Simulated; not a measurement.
## Preparing SiC (P6_3mc) as a host crystal

Before any defect goes in: SiC (P6_3mc) at rest, and how it screens a charge.

Calculated with an electronic-structure code; plane-wave PAW DFT, r2SCAN; relaxation of the host's cell and atoms, in the first sound run; inputs show where later runs differ.

## (1) The starting structure

Symmetry: P6_3mc, No. 186, hexagonal system. Conventional cell: a = 3.078 Å, b = 3.078 Å, c = 10.076 Å, α = 90.00°, β = 90.00°, γ = 120.00°. Si has 4 C at 1.88 to 1.89 Å nearest. Nearest to Si lie 4 C at 1.89 Å. Nearest to C lie 4 Si at 1.89 Å. C has 4 Si at 1.88 to 1.89 Å nearest. Farther neighbours are not listed.

## (2) Host cell relaxation

Cell and atoms are relaxed together, until forces and stress fall under their thresholds.

The input, cell/input.yaml:

```yaml
crystal:
  lattice:
    - [3.0780679, 0.0, 0.0]
    - [-1.539034, 2.665685, 0.0]
    - [0.0, 0.0, 10.0759466]
  atoms:
    - { symbol: Si, position: [0.0, 0.0, 0.4998397] }
    - { symbol: Si, position: [0.33333333, 0.66666667, 0.2499116] }
    - { symbol: Si, position: [0.66666667, 0.33333333, 0.7499116] }
    - { symbol: Si, position: [0.0, 0.0, 0.9998397] }
    - { symbol: C, position: [0.0, 0.0, 0.1873034] }
    - { symbol: C, position: [0.0, 0.0, 0.6873034] }
    - { symbol: C, position: [0.33333333, 0.66666667, 0.4379453] }
    - { symbol: C, position: [0.66666667, 0.33333333, 0.9379453] }
basis:
  ecutwfc: 500
  xc_grid: 2
hamiltonian:
  xc: r2scan
kpoints:
  mp_grid: { grid: [10, 10, 3] }
scf:
  occupations: { method: fixed }
  max_iter: 100
relax:
  f_tol: 0.005
  max_steps: 60
  cell: {}
output:
  forces: true
  stress: true
checkpoint:
  write: "../cell.run"
  compress: false
  write_wavefunctions: false
  write_every: 100000
```

Launch:

```bash
$ dft run input.yaml --threads 12 --pin off --max-ram 56524MiB --backend cuda --events-out ev --progress --plain --runs-dir out
```

Numbers of over 12 decimals in the logs are rounded to 6 here.

Log:

```text
Engine: dft, aarch64-unknown-linux-gnu
[...]
Pseudopotential: Si, paw, valence charge 4, recommended cutoff 500 eV (meta_gga), Si.paw
Pseudopotential: C, paw, valence charge 4, recommended cutoff 500 eV (meta_gga), C.paw
Functional definition: r2SCAN
[...]
Crystal: 8 atoms, lattice volume = 82.675 Å³
Basis set: ecut = 500 eV, 2137 PW (Γ), exchange–correlation on 48×48×150 points (8 copies of the dense FFT grid, shifted against one another)
Bands: 24, of which v1, the nominal top of the filled ones, is band 16 counted from 1 (15 counted from 0)
[...]
Space group: P63mc (ITA 186), of the structure as read, at distance tolerance 4.4e-5 Å
k-points: 28 of 300 (time reversal used)
[...]
Functional: x = r2scan, c = r2scan; τ floored in thin density (d = 2e-4 eV/Å³)
[...]
SCF 4 converged in 4 iterations: F = -3565.335628 eV  dr2 = 6.68e-12
relax step   4: F+E_penalty+E_count = -3565.33562833 eV  Δ(F+E_penalty+E_count) = +6.000e-6 eV  max|allowed force component| = 1.447e-3 eV/Å  Δτ_max = 0.0000 Å  P = -0.011 GPa  Ω = 82.658 Å³  stress o [...]
basis re-selected at this cell: Δ(F+E_penalty+E_count) = +6.000e-6 eV, ΔP = +0.000 GPa vs the last step (what re-selecting the basis moved, of the pressure what is left beyond the Pulay correction tha [...]
SCF converged after 4 iterations
Free energy (F): -3565.335628 eV
[...]
Fermi energy:    9.448763 eV
--- Per-component energies (eV) ---
[...]
--- Forces (eV/Å), atoms counted from 1 ---
[...]
--- Stress (GPa, compression-positive) ---
       -0.010075       0.000000       0.000000
        0.000000      -0.010075       0.000000
        0.000000       0.000000      -0.011606
  P = ⅓ Tr σ = -0.0106 GPa (-0.106 kbar)
--- Band table (eV; the first three rows and the last of 28) ---
[...]
--- Relaxed structure (3 steps of the walk, 3 accepted, 1 SCFs on fresh bases) ---
[...]
```

Elapsed: 2.1 s, on 1 × NVIDIA GB200 with 12 threads of Arm Neoverse V2, shared host; peak memory 1.2 GiB.

Little changed from the start: no atom moved by 0.005 Å and no cell edge by 0.1 %.

This step gave:

- pressure: -0.01059 GPa

## (3) Dielectric tensors of the host

The response to a uniform electric field gives the electronic dielectric tensor.

This step: plane-wave PAW DFPT, PBEsol; dielectric tensors, Born charges and zone-centre modes of the host.

The input, eps/input.yaml:

```yaml
crystal:
  lattice:
    - [3.0776350244, 2.89e-08, 0.0]
    - [-1.5388175372, 2.6653101003, 0.0]
    - [0.0, 0.0, 10.076679286]
  atoms:
    - { symbol: Si, position: [0.0, 0.0, 0.4998525669] }
    - { symbol: Si, position: [0.3333333333, 0.6666666667, 0.2499186222] }
    - { symbol: Si, position: [0.6666666667, 0.3333333333, 0.7499186222] }
    - { symbol: Si, position: [0.0, 0.0, 0.9998525669] }
    - { symbol: C, position: [0.0, 0.0, 0.1872834146] }
    - { symbol: C, position: [0.0, 0.0, 0.6872834146] }
    - { symbol: C, position: [0.3333333333, 0.6666666667, 0.4379453963] }
    - { symbol: C, position: [0.6666666667, 0.3333333333, 0.9379453963] }
basis:
  ecutwfc: 420
hamiltonian:
  xc: pbesol
kpoints:
  mp_grid: { grid: [9, 9, 3] }
scf:
  occupations: { method: fixed }
  max_iter: 100
phonons:
  method: dfpt
  dielectric: true
  rigid_motions: translations
```

Log:

```text
[...]
Crystal: 8 atoms, lattice volume = 82.658 Å³
Basis set: ecut = 420 eV, 1605 PW (Γ), exchange–correlation on 48×48×144 points (8 copies of the dense FFT grid, shifted against one another)
Bands: 24, of which v1, the nominal top of the filled ones, is band 16 counted from 1 (15 counted from 0)
[...]
k-points: 70 of 243 (irreducible under 2 space group operations, time reversal used)
[...]
SCF iter   1: F=—  HF=-3474.856992 eV  |F-HF|=—  |Δ(HF+E_count)|=         —  Δρ=8.56e-3  dr2=7.36e-2  ethr=1.77e-3  ⟨swp⟩=4.3  Hψ=7767  notcnv=0  defer=401
[...]
SCF iter   2: F=—  HF=-3474.836222 eV  |F-HF|=—  |Δ(HF+E_count)|=   2.08e-2  Δρ=2.43e-3  dr2=3.88e-3  ethr=2.30e-4  ⟨swp⟩=2.4  Hψ=3286  notcnv=0  defer=420
[...]
SCF iter   9: F=-3474.835159 eV  HF=-3474.835159 eV  |F-HF|=8.64e-12  |Δ(HF+E_count)|=  6.63e-10  Δρ=1.52e-7  dr2=1.09e-11  ethr=1.00e-12  ⟨swp⟩=11.0  Hψ=11826  notcnv=0
SCF 1 converged in 9 iterations: F = -3474.835159 eV  dr2 = 1.09e-11
[...]
SCF 1 converged in 3 iterations: F = -3474.822396 eV  dr2 = 2.31e-8
[...]
SCF converged after 9 iterations
[...]
```

Elapsed: 9.3 s, on 1 × NVIDIA GB200 with 12 threads; peak memory 2.1 GiB; 33 s of CPU time.

Reading the cycles: dr2 is the Hartree energy of the density residual (eV), the measure of convergence; HF is the Harris–Foulkes estimate of the energy, which meets the free energy F at convergence.

Electronic dielectric tensor:

```
7.09 0.00 0.00
0.00 7.09 0.00
0.00 0.00 7.40
```

Static dielectric tensor:

```
10.40  0.00  0.00
 0.00 10.40  0.00
 0.00  0.00 11.11
```

The principal values of the electronic dielectric tensor are 7.09, 7.09 and 7.40. The principal values of the static dielectric tensor are 10.40, 10.40 and 11.11.

## (4) Primitive cell on a dense mesh

A dense mesh gives the host's converged energy, against which the supercell's sampling is tested.

This step: plane-wave PAW DFT, r2SCAN; single point of the host's primitive cell on a dense mesh.

dense/input.yaml, as its differences from eps/input.yaml of step 3:

```diff
@@ -15,13 +15,10 @@
 basis:
-  ecutwfc: 420
+  ecutwfc: 500
+  xc_grid: 2
 hamiltonian:
-  xc: pbesol
+  xc: r2scan
 kpoints:
-  mp_grid: { grid: [9, 9, 3] }
+  mp_grid: { grid: [10, 10, 3] }
 scf:
-  occupations: { method: fixed }
-  max_iter: 100
-phonons:
-  method: dfpt
-  dielectric: true
-  rigid_motions: translations
+  occupations: { method: fermi_dirac, width: 0.01 }
+  max_iter: 80
```

Log:

```text
[...]
Crystal: 8 atoms, lattice volume = 82.658 Å³
Basis set: ecut = 500 eV, 2137 PW (Γ), exchange–correlation on 48×48×150 points (8 copies of the dense FFT grid, shifted against one another)
Bands: 24, of which v1, the nominal top of the filled ones, is band 16 counted from 1 (15 counted from 0)
[...]
k-points: 28 of 300 (time reversal used)
[...]
SCF iter   2: F=—  HF=-3565.335975 eV  |F-HF|=—  |Δ(HF+E_count)|=   1.77e-1  Δρ=3.99e-3  dr2=7.32e-3  dr2_τ=1.32e-4  ethr=5.77e-5  ⟨swp⟩=3.0  Hψ=1568  notcnv=0  defer=112
[...]
automatic band count: iteration 3 solves 20 bands in place of 24: the levels show a gap, and the empty bands left out lie too high to hold charge; the band table lists the bands solved (type scf.n_ext [...]
[...]
SCF iter   7: F=—  HF=-3565.335628 eV  |F-HF|=—  |Δ(HF+E_count)|=   2.62e-7  Δρ=2.34e-5  dr2=3.71e-7  dr2_τ=4.97e-9  ethr=3.95e-9  ⟨swp⟩=2.6  Hψ=909  notcnv=0
SCF iter   8: F=-3565.335628 eV  HF=-3565.335628 eV  |F-HF|=2.02e-9  |Δ(HF+E_count)|=   4.93e-8  Δρ=6.71e-6  dr2=2.80e-8  dr2_τ=3.13e-10  ethr=3.13e-10  ⟨swp⟩=1.0  Hψ=1651  notcnv=0
SCF 1 converged in 8 iterations: F = -3565.335628 eV  dr2 = 2.80e-8
[...]
SCF converged after 8 iterations
Free energy (F): -3565.335628 eV
[...]
Fermi energy:    10.745852 eV
[...]
```

The job ended after 2 s (1 × NVIDIA GB200 with 12 threads; peak memory 1.1 GiB).

## (5) Self-consistent run

This step: plane-wave PAW DFT, r2SCAN; single point of the defect-free supercell, a test of its k-points.

System of this step: SiC (P6_3mc). The cell holds 256 atoms: 128 Si and 128 C. Its edges and angles: a = 12.311 Å, b = 12.311 Å, c = 20.153 Å, α = 90.0°, β = 90.0°, γ = 120.0°.

The input, pristine.sampling/input.yaml:

```yaml
crystal:
  lattice:
    - [12.3105400975, 1.155e-07, 0.0]
    - [-6.1552701487, 10.661240401, 0.0]
    - [0.0, 0.0, 20.1533585719]
  atoms:
    - { symbol: Si, position: [0.0, 0.0, 0.2499262834] }
    - { symbol: Si, position: [0.0833333333, 0.1666666667, 0.1249593111] }
    - { symbol: Si, position: [0.1666666667, 0.0833333333, 0.3749593111] }
    - { symbol: Si, position: [0.0, 0.0, 0.4999262834] }
    - { symbol: C, position: [0.0, 0.0, 0.0936417073] }
    - { symbol: C, position: [0.0, 0.0, 0.3436417073] }
    - { symbol: C, position: [0.0833333333, 0.1666666667, 0.2189726982] }
    - { symbol: C, position: [0.1666666667, 0.0833333333, 0.4689726982] }
    - { symbol: Si, position: [0.0, 0.0, 0.7499262834] }
    - { symbol: Si, position: [0.0833333333, 0.1666666667, 0.6249593111] }
    - { symbol: Si, position: [0.1666666667, 0.0833333333, 0.8749593111] }
    - { symbol: Si, position: [0.0, 0.0, 0.9999262834] }
    - { symbol: C, position: [0.0, 0.0, 0.5936417073] }
    - { symbol: C, position: [0.0, 0.0, 0.8436417073] }
    - { symbol: C, position: [0.0833333333, 0.1666666667, 0.7189726982] }
    - { symbol: C, position: [0.1666666667, 0.0833333333, 0.9689726982] }
    - { symbol: Si, position: [0.0, 0.25, 0.2499262834] }
    - { symbol: Si, position: [0.0833333333, 0.4166666667, 0.1249593111] }
    - { symbol: Si, position: [0.1666666667, 0.3333333333, 0.3749593111] }
    - { symbol: Si, position: [0.0, 0.25, 0.4999262834] }
    - { symbol: C, position: [0.0, 0.25, 0.0936417073] }
    - { symbol: C, position: [0.0, 0.25, 0.3436417073] }
    - { symbol: C, position: [0.0833333333, 0.4166666667, 0.2189726982] }
    - { symbol: C, position: [0.1666666667, 0.3333333333, 0.4689726982] }
    - { symbol: Si, position: [0.0, 0.25, 0.7499262834] }
    - { symbol: Si, position: [0.0833333333, 0.4166666667, 0.6249593111] }
    - { symbol: Si, position: [0.1666666667, 0.3333333333, 0.8749593111] }
    - { symbol: Si, position: [0.0, 0.25, 0.9999262834] }
    - { symbol: C, position: [0.0, 0.25, 0.5936417073] }
    - { symbol: C, position: [0.0, 0.25, 0.8436417073] }
[... 220 atom lines left out ...]
    - { symbol: Si, position: [0.9166666667, 0.8333333333, 0.8749593111] }
    - { symbol: Si, position: [0.75, 0.75, 0.9999262834] }
    - { symbol: C, position: [0.75, 0.75, 0.5936417073] }
    - { symbol: C, position: [0.75, 0.75, 0.8436417073] }
    - { symbol: C, position: [0.8333333333, 0.9166666667, 0.7189726982] }
    - { symbol: C, position: [0.9166666667, 0.8333333333, 0.9689726982] }
basis:
  ecutwfc: 500
  xc_grid: 2
hamiltonian:
  xc: r2scan
kpoints:
  mp_grid: { grid: [1, 1, 1] }
scf:
  occupations: { method: fermi_dirac, width: 0.01 }
  max_iter: 80
```

Log:

```text
[...]
Crystal: 256 atoms, lattice volume = 2645.040 Å³
Basis set: ecut = 500 eV, 67141 PW (Γ), exchange–correlation on 180×180×300 points (8 copies of the dense FFT grid, shifted against one another)
Bands: 768, of which v1, the nominal top of the filled ones, is band 512 counted from 1 (511 counted from 0)
[...]
k-points: 1
[...]
SCF iter   2: F=—  HF=-114082.870835 eV  |F-HF|=—  |Δ(HF+E_count)|=    5.97e0  Δρ=4.98e-3  dr2=4.58e-1  dr2_τ=6.96e-3  ethr=9.87e-5  ⟨swp⟩=3.0  Hψ=1408  notcnv=0  defer=250
[...]
SCF iter   6: F=—  HF=-114082.839250 eV  |F-HF|=—  |Δ(HF+E_count)|=   1.28e-5  Δρ=1.62e-5  dr2=5.25e-6  dr2_τ=3.38e-7  ethr=3.86e-9  ⟨swp⟩=2.0  Hψ=995  notcnv=0  defer=75
SCF iter   7: F=-114082.839251 eV  HF=-114082.839251 eV  |F-HF|=2.30e-8  |Δ(HF+E_count)|=   1.05e-6  Δρ=1.46e-6  dr2=5.52e-8  dr2_τ=3.05e-9  ethr=9.77e-11  ⟨swp⟩=3.0  Hψ=1596  notcnv=0
SCF 1 converged in 7 iterations: F = -114082.839251 eV  dr2 = 5.52e-8
[...]
SCF converged after 7 iterations
Free energy (F): -114082.839251 eV
[...]
Fermi energy:    10.762344 eV
[...]
```

The job ended after 2.6 s (1 × NVIDIA GB200 with 12 threads; peak memory 1.7 GiB; 5 s of CPU time).

Numbers from this step:

```
energy over dense mesh : 0.03086 eV/atom
```

## (6) Defect free supercell relaxed from its symmetric sites

This cell, the one that will hold the defects, is built from the relaxed host. Its coarser k-points can move the atoms a little, so it is relaxed from the symmetric sites, as the reference for the test of stability.

This step: plane-wave PAW DFT, r2SCAN; relaxation of the defect-free supercell from its symmetric sites.

pristine.symmetric/input.yaml, as its differences from pristine.sampling/input.yaml of step 5:

```diff
@@ -53 +53,12 @@
   max_iter: 80
+output:
+  forces: true
+relax:
+  f_tol: 0.01
+  max_steps: 60
+  escape_saddle: false
+checkpoint:
+  write: "../pristine.symmetric.run"
+  compress: false
+  write_wavefunctions: false
+  write_every: 100000
```

Log:

```text
[...]
Crystal: 256 atoms, lattice volume = 2645.040 Å³
Basis set: ecut = 500 eV, 67141 PW (Γ), exchange–correlation on 180×180×300 points (8 copies of the dense FFT grid, shifted against one another)
Bands: 768, of which v1, the nominal top of the filled ones, is band 512 counted from 1 (511 counted from 0)
[...]
k-points: 1
[...]
SCF iter   7: F=-114082.839251 eV  HF=-114082.839251 eV  |F-HF|=2.30e-8  |Δ(HF+E_count)|=   1.05e-6  Δρ=1.46e-6  dr2=5.50e-8  dr2_τ=3.04e-9  ethr=2.44e-10  ⟨swp⟩=4.0  Hψ=1627  notcnv=0
SCF 1 converged in 7 iterations: F = -114082.839251 eV  dr2 = 5.50e-8
[...]
relax step   1: F+E_penalty+E_count = -114082.83925060 eV  Δ(F+E_penalty+E_count) = +0.000e0 eV  max|allowed force component| = 4.279e-2 eV/Å  Δτ_max = 0.0000 Å  (7 SCF iters, dr2 threshold 2.50e-6 eV [...]
[...]
SCF iter   1: F=—  HF=-114082.844404 eV  |F-HF|=—  |Δ(HF+E_count)|=         —  Δρ=9.09e-5  dr2=2.08e-4  dr2_τ=2.04e-4  ethr=1.88e-8  ⟨swp⟩=2.0  Hψ=1745  notcnv=0  defer=75
[...]
relax step   3: F+E_penalty+E_count = -114082.84417603 eV  Δ(F+E_penalty+E_count) = -1.938e-3 eV  max|allowed force component| = 2.048e-3 eV/Å  Δτ_max = 0.0007 Å  (5 SCF iters, accepted)
[...]
SCF 4 converged in 2 iterations: F = -114082.844176 eV  dr2 = 1.73e-9
[...]
SCF converged after 2 iterations
[...]
```

Run time: 6 s. Hardware: 1 × NVIDIA GB200 with 12 threads; peak memory 1.8 GiB; 13 s of CPU time.

No atom moved by 0.005 Å in the relaxation.

## (7) Defect free supercell relaxed from displaced atoms

This step: plane-wave PAW DFT, r2SCAN; relaxation of the defect-free supercell from random displacements, a test of the host's stability.

pristine.rattled/input.yaml, as its differences from pristine.symmetric/input.yaml of step 6:

```diff
@@ -57,6 +57,6 @@
   f_tol: 0.01
-  max_steps: 60
-  escape_saddle: false
+  max_steps: 120
+  random_displacement: { amplitude: 0.08, seed: 1986 }
 checkpoint:
-  write: "../pristine.symmetric.run"
+  write: "../pristine.rattled.run"
   compress: false
```

Log:

```text
[...]
Crystal: 256 atoms, lattice volume = 2645.040 Å³
Basis set: ecut = 500 eV, 67141 PW (Γ), exchange–correlation on 180×180×300 points (8 copies of the dense FFT grid, shifted against one another)
Bands: 768, of which v1, the nominal top of the filled ones, is band 512 counted from 1 (511 counted from 0)
[...]
k-points: 1
[...]
SCF 1 converged in 7 iterations: F = -114060.862569 eV  dr2 = 2.50e-7
[...]
relax step   1: F+E_penalty+E_count = -114060.86256880 eV  Δ(F+E_penalty+E_count) = +0.000e0 eV  max|allowed force component| = 3.557e0 eV/Å  Δτ_max = 0.0000 Å  (7 SCF iters, dr2 threshold 2.50e-6 eV, [...]
[...]
relax step   6: F+E_penalty+E_count = -114082.84420179 eV  Δ(F+E_penalty+E_count) = -4.889e-9 eV  max|allowed force component| = 1.994e-3 eV/Å  Δτ_max = 0.0000 Å  (2 SCF iters, accepted)
[...]
SCF 7 converged in 2 iterations: F = -114082.844202 eV  dr2 = 1.83e-9
SCF converged after 2 iterations
[...]
```

It took 7.7 s on 1 × NVIDIA GB200 with 12 threads; peak memory 1.8 GiB.

The steps of the relaxation:

| step | energy less that of the first step (eV) | largest force component (eV/Å) |
| --- | --- | --- |
| 1 | 0.0000 | 3.5568 |
| 2 | -16.4086 | 2.1718 |
| 3 | -21.9788 | 0.0457 |
| 4 | -21.9788 | 0.0457 |
| 5 | -21.9816 | 0.0020 |
| 6 | -21.9816 | 0.0020 |

The relaxation ends 86 meV an atom lower than the displaced start, with a largest force component of 0.0020 eV/Å.

## (8) Summary of results

```
primitive cell vectors, lengths                                      : 3.078, 3.078, 10.077 Å
electronic dielectric constant                                       : principal values (7.09, 7.09, 7.40)
static dielectric constant                                           : principal values (10.40, 10.40, 11.11)
gap on the k-mesh of the response run (PBEsol)                       : 2.23 eV
supercell relaxed in its symmetry less the displaced and relaxed one : 0.000 eV
energy an atom at the zone centre alone less that on the dense mesh  : 0.031 eV
```

What this shows: Step 7: The energy fell by 21.982 eV from the randomly displaced start; the atoms end within 0.005 Å of the sites as typed, once the mean shift is taken out. The displaced cell ends within 0.01 eV of the symmetric one relaxed in its symmetry, so no lower structure shows in this supercell. The k-mesh can miss the band edges, so this gap is an upper bound at this level. All at zero temperature.

[Logs are printed without paths, hosts, clocks, repeated set-up lines and the standing remarks that a program may print on its own settings, such as how far it seeks lower states.]

[Hosts, paths, dates, database ids (printed as entryN), source tags and the programs' standing remarks are cut or masked in the printed files.]

[Runs of the host that timed out are not shown.]

[For some hosts the program warned that the k-mesh of the response run may be too coarse for force constants and the static dielectric constant; such warnings are not always shown.]
